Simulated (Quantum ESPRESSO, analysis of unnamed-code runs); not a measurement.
# Calculated records

**A hop of Be in Be2C (Fm-3m), charge −2 (Quantum ESPRESSO)**

The cell holds 80 atoms: 53 Be and 27 C. Cell: a = 9.144 Å, b = 9.144 Å, c = 9.144 Å, α = 60.0°, β = 60.0°, γ = 60.0°. It derives from Be2C (space group Fm-3m). Nearest the centre at fractional (0.333, 0.333, 0.500): Be4 at 0.91 Å, C44 at 1.61 Å, C41 at 1.61 Å, Be17 at 2.26 Å, Be35 at 2.26 Å, Be14 at 2.26 Å, Be32 at 2.26 Å, Be13 at 2.40 Å. The cell carries charge −2.

* method: Quantum ESPRESSO plane-wave DFT, PBEsol, GBRV 1.5 PBEsol potentials; relaxation of all atoms of a defect supercell at fixed charge in a uniform background (and 1 further level or step)
* program: Quantum ESPRESSO 7.5
* settings of one run: cutoff 544.228 eV, 165 bands, potential files C: c_pbesol_v1.2.uspp.F.UPF, Be: be_pbesol_v1.4.uspp.F.UPF, valence C: 4.0, Be: 4.0 e, potential kinds C: us, Be: us, k points zone centre
* cost: 3 runs, 13 min in all on 8 MPI ranks of Arm Neoverse N1, shared host (the runs of this entry)
* notes: The cell carries charge −2 in a uniform background. Limits: sampling at the zone centre alone can move energies of charged and open-shell states by tenths of an eV or more in cells of this size.
* barrier forward: 0.69 eV
* barrier backward: 0.69 eV
* end less start: 0.00 eV
* hop length: 1.81 Å
* band iterations, as the log counts them: 7

The top of the band lies 0.69 eV above the start and 0.69 eV above the end, which are alike in energy and neighbours. With an assumed prefactor of 1e13 per second it gives one hop a second along this one path at about 270 K; whether such hops link up through the crystal wasn't checked.

[Hosts, paths, dates, database ids (printed as entryN), source tags and the programs' standing remarks are cut or masked in the printed files.]
